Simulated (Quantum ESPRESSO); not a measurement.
Two runs for the Ti K edge of atom 1 in LiTiO2 (I4_1/amd). Run A: Quantum ESPRESSO XSpectra, PBEsol + U (Ti 2 eV), excited-electron core hole (neutral cell), 16-atom cell with 5.1 Å between holes, 5×5×4 k points, dipole transitions, Lorentzian half width 0.4 eV. Run B differs in one choice.

Energy from the energy zero of the input (xe0, at the border of filled and empty states); intensity scaled to a mean of 1 over the first 20 eV:

```csv
E (eV),A,B
-2.0,0.02,0.02
-1.5,0.02,0.03
-1.0,0.02,0.03
-0.5,0.02,0.03
0.0,0.03,0.04
0.5,0.04,0.05
1.0,0.05,0.06
1.5,0.07,0.09
2.0,0.08,0.10
2.5,0.10,0.13
3.0,0.14,0.17
3.5,0.19,0.23
4.0,0.19,0.23
4.5,0.15,0.21
5.0,0.16,0.25
5.5,0.24,0.35
6.0,0.40,0.48
6.5,0.54,0.59
7.0,0.58,0.65
7.5,0.61,0.69
8.0,0.65,0.72
8.5,0.58,0.73
9.0,0.57,0.75
9.5,0.55,0.78
10.0,0.59,0.83
10.5,0.72,0.88
11.0,0.78,0.94
11.5,0.77,0.99
12.0,0.63,1.06
12.5,0.66,1.15
13.0,0.91,1.26
13.5,1.16,1.39
14.0,1.25,1.52
14.5,1.35,1.65
15.0,1.49,1.79
15.5,1.65,1.93
16.0,2.22,2.05
16.5,2.89,2.14
17.0,3.34,2.18
17.5,3.44,2.18
18.0,3.11,2.13
18.5,2.73,2.06
19.0,2.26,1.97
19.5,1.57,1.87
20.0,1.33,1.79
20.5,1.30,1.71
21.0,1.33,1.64
21.5,1.30,1.58
22.0,1.24,1.52
22.5,1.26,1.48
23.0,1.27,1.43
23.5,1.15,1.40
24.0,1.00,1.36
24.5,0.97,1.34
25.0,1.02,1.31
25.5,1.01,1.30
26.0,0.87,1.28
26.5,0.91,1.27
27.0,0.81,1.27
27.5,0.73,1.27
28.0,0.71,1.28
28.5,0.80,1.29
29.0,0.94,1.30
29.5,1.20,1.32
30.0,1.48,1.33
30.5,1.72,1.35
31.0,1.82,1.35
31.5,1.96,1.35
32.0,1.85,1.34
```

Question: What was changed?
a) the volume of the cell
b) the broadening
c) the radius of the reconstruction
d) the plane-wave cutoff

(b): run B changes the broadening from Lorentzian half width 0.4 eV to Lorentzian half width 0.47 eV up to 4 eV, rising linearly to 4 eV at 25 eV. Against the first run the r.m.s. difference is 30 %. The highest intensity below 24 eV goes from 17.2 eV (3.53) to 17.2 eV (2.19). Other settings could leave a like mark; this is the one that was changed.

Wall times in the study that this comes from, which may hold more runs than are used here (PBEsol+U, LiTiO2, cutoff 50 Ry), on shared hosts:

| program | run | atoms | k-mesh | core hole | hardware | wall time |
| --- | --- | --- | --- | --- | --- | --- |
| Quantum ESPRESSO's pw.x | SCF | 8 | 9×9×9 | – | 4 MPI ranks of Intel Xeon Platinum 8375C at 2.90GHz (Ice Lake) | 5.1 min |
| Quantum ESPRESSO's pw.x | SCF | 16 | 5×5×5 | XCH | 4 MPI ranks of Intel Xeon Platinum 8375C at 2.90GHz (Ice Lake) | 2.3 min |
| Quantum ESPRESSO's xspectra.x | absorption spectrum | 16 | 5×5×4 | XCH | 4 MPI ranks of Intel Xeon Platinum 8375C at 2.90GHz (Ice Lake) | 4.1 min |
| Quantum ESPRESSO's xspectra.x | a stored spectrum broadened anew | 16 | 5×5×4 | XCH | 1 thread of Intel Xeon Platinum 8375C at 2.90GHz (Ice Lake) | 4 s |

Each time is that of one step. Some steps read the files of earlier runs, which need not all be listed here.

[Banner, clock and machine lines of the logs are left out without a mark of their own.]

[Logs are printed without paths, hosts, clocks, repeated set-up lines and the standing remarks that a program may print on its own settings, such as how far it seeks lower states.]

[Hosts, paths, dates, database ids (printed as entryN), source tags and the programs' standing remarks are cut or masked in the printed files.]

[Lists of maxima count a maximum above −3 eV only where it reaches 4 % of the highest in the window and stands out from its surroundings by 2 % of it (1.5 % where it reaches 55 %); shoulders and weaker maxima are passed over, and of the rest the first, up to two pre-edge ones and the few strongest are named.]

[This study's Quantum ESPRESSO runs used version 7.5.]
